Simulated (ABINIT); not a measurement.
Two runs on Si3N4 (Fd-3m).

```
Si N
1.0
     0.00000    3.89372    3.89372
     3.89372    0.00000    3.89372
     3.89372    3.89372    0.00000
Si N
6 8
Direct
  0.12500 0.12500 0.62500
  0.12500 0.62500 0.12500
  0.62500 0.12500 0.12500
  0.12500 0.12500 0.12500
  0.75000 0.75000 0.75000
  0.50000 0.50000 0.50000
  0.36756 0.36756 0.36756
  0.35269 0.88244 0.88244
  0.88244 0.88244 0.35269
  0.88244 0.35269 0.88244
  0.36756 0.36756 0.89731
  0.36756 0.89731 0.36756
  0.88244 0.88244 0.88244
  0.89731 0.36756 0.36756
```

The cell and positions are those that the Materials Project relaxed with its own functionals (PBE, PBE+U or r2SCAN), kept fixed. This is not the form that Si3N4 usually takes at ambient conditions.

The first (ABINIT, G0W0 on PBE, norm-conserving files, 4×4×4 mesh, 110 bands, screening to 106.1 eV, Godby-Needs plasmon pole) moved the gap on the mesh from 3.40 eV to 4.34 eV.

Question: What gap does the second give (ABINIT, evGW0 on PBE, norm-conserving files, 4×4×4 mesh, 110 bands, screening to 106.1 eV, Godby-Needs plasmon pole, carried to self-consistency)?

4.48 eV, that is +0.14 eV from the first. Updating the levels in G widens the gap a little.

Measured cost of this study's runs, whether or not they are used above (ABINIT, PBE, Si3N4, 14 atoms, k-mesh 4×4×4, cutoff 36 Ha), all on 8 MPI ranks of Intel Xeon Platinum 8488C (Sapphire Rapids), shared host:

| run | bands | screening cutoff | frequencies | runs | wall time |
| --- | --- | --- | --- | --- | --- |
| SCF | – | – | – | 1 | 22 s |
| states at fixed density | 120 | – | – | 1 | 44 s |
| screening | 110 | 3.9 Ha | plasmon pole | 1 | 2.2 min |
| G0W0 self-energy | 110 | 3.9 Ha | plasmon pole | 1 | 18 s |
| evGW0 self-energy, one cycle | 110 | 3.9 Ha | plasmon pole | 3 | 7.3 to 7.8 min each |

Each time is that of one step. Some steps read the files of earlier runs, which need not all be listed here.

[Paths, hosts, dates, memory and timing lines, banners, echoed tables and standing remarks are left out of the program output.]

[Logs are printed without paths, hosts, clocks, repeated set-up lines and the standing remarks that a program may print on its own settings, such as how far it seeks lower states.]

[Runs of the session that timed out or met a known fault of the program may be left out.]

[Hosts, paths, dates, database ids (printed as entryN), source tags and the programs' standing remarks are cut or masked in the printed files.]

[G0W0 gaps are taken among the corrected bands and points alone; a level outside them can change the order at an edge.]

[Where the unnamed code stands beside ABINIT at settings called matched, ABINIT's density can come from a denser mesh and the files from another edition; pairs whose starting gaps differed by over 0.03 eV were left out, so agreement reads better than it is.]
